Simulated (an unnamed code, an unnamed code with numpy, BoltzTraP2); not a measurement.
# GaN: Seebeck coefficient, 900 K against p-type doping, fitted and tested on a withheld row

The database entry behind the starting cell differs from later determinations by our own check (about 0.3 % short, ideal inner coordinate), so it need not match the best structure at ambient conditions.

System: GaN, 2 Ga and 2 N in the cell, space group P6_3mc. Cell as run: a = 3.180, b = 3.180, c = 5.166 Å, angles 90.0, 90.0, 120.0°, 4 atoms. From the study “Band extrema and thermoelectric coefficients of GaN”.

Method: DFT PBEsol, scalar-relativistic, plane waves, PAW (unnamed code). Settings shared by all rows: cutoff 420 eV, Gaussian occupations. Semilocal functionals usually give gaps that are too small, and light masses that are too light along with them. Spin–orbit coupling is left out, which can shift and split bands of the heavier elements. The cell is held at the given size, where this functional leaves a pressure of 1.0 GPa; gaps, masses and elastic constants belong to that cell.

Boltzmann transport in rigid bands with a constant relaxation time, without phonon drag. Mean of the diagonal.

Computed values, one withheld:

```
p-type doping (cm⁻³)  Seebeck coefficient, 900 K (μV/K)
            1.000e17                              968.6
            1.000e18                              770.4
            3.000e18                              675.8
            1.000e19                              572.1
            3.000e19                                  ?
            1.000e20                              374.8
            3.000e20                              282.4
            1.000e21                              186.3
```

Q: What Seebeck coefficient, 900 K should the row at p-type doping = 3.000e19 cm⁻³ hold? Fit a suitable law to the other rows.

**Law.** For a non-degenerate semiconductor the Seebeck coefficient moves by (k/e) ln 10 = 198 μV/K for each decade of carriers, a straight line in log10 n. Only rows with |S| over 200 μV/K (a picked bound, near the onset of degeneracy) and past any maximum of |S| are used. In symbols, S = c0 + c1 log10 n, with Seebeck coefficient, 900 K in μV/K.

**Fit.** Least squares on 6 rows: the means are 18.8257 for log10 n and 607.35 for the value; the sums about the means are Sxx = 8.27271 and Sxy = -1633.85. So c1 = Sxy/Sxx = -197.499 and c0 = 607.35 − c1 × 18.8257 = 4325.4.

```
p-type doping (cm⁻³)  log10 n  computed     fit  computed − fit
            1.000e17       17     968.6  967.92            0.68
            1.000e18       18     770.4  770.42           -0.02
            3.000e18   18.477     675.8  676.21           -0.41
            1.000e19       19     572.1  572.92           -0.82
            1.000e20       20     374.8  375.42           -0.62
            3.000e20   20.477     282.4  281.21            1.19
```

The slope is -197 μV/K a decade, 100 % of the non-degenerate 198.

**Prediction.** At p-type doping = 3.000e19 cm⁻³, log10 n = 19.477, so the law predicts 478.71 μV/K. The computed value is 477.7 μV/K, 1.01 below the prediction (0.2 % of it). The row lies between fitted rows, so this is an interpolation. The miss is 1.4 times the rms residual of the fit, 0.72.

Measured cost of this study's runs, whether or not they are used above (unnamed code, PBEsol, GaN, 4 atoms, cutoff 420 eV), all on 4 threads of Arm Neoverse V2, shared host:

| run | k-mesh | dense mesh | runs | wall time |
| --- | --- | --- | --- | --- |
| SCF | 6×6×4 | – | 1 | 0.65 s |
| relaxation of atoms | 12×12×6 | – | 2 | 6.2 to 8 s each |
| SCF, dense-mesh levels and bands, from a saved state | 12×12×6 | 24×24×12 | 1 | 11 s |
| SCF and states at listed k-points, from a saved state | 12×12×6 | – | 1 | 4.6 s |

[Launcher and loader lines and one remark on files are left out of these logs.]

[Logs are printed without paths, hosts, clocks, repeated set-up lines and the standing remarks that a program may print on its own settings, such as how far it seeks lower states.]

[Hosts, paths, dates, database ids (printed as entryN), source tags and the programs' standing remarks are cut or masked in the printed files.]
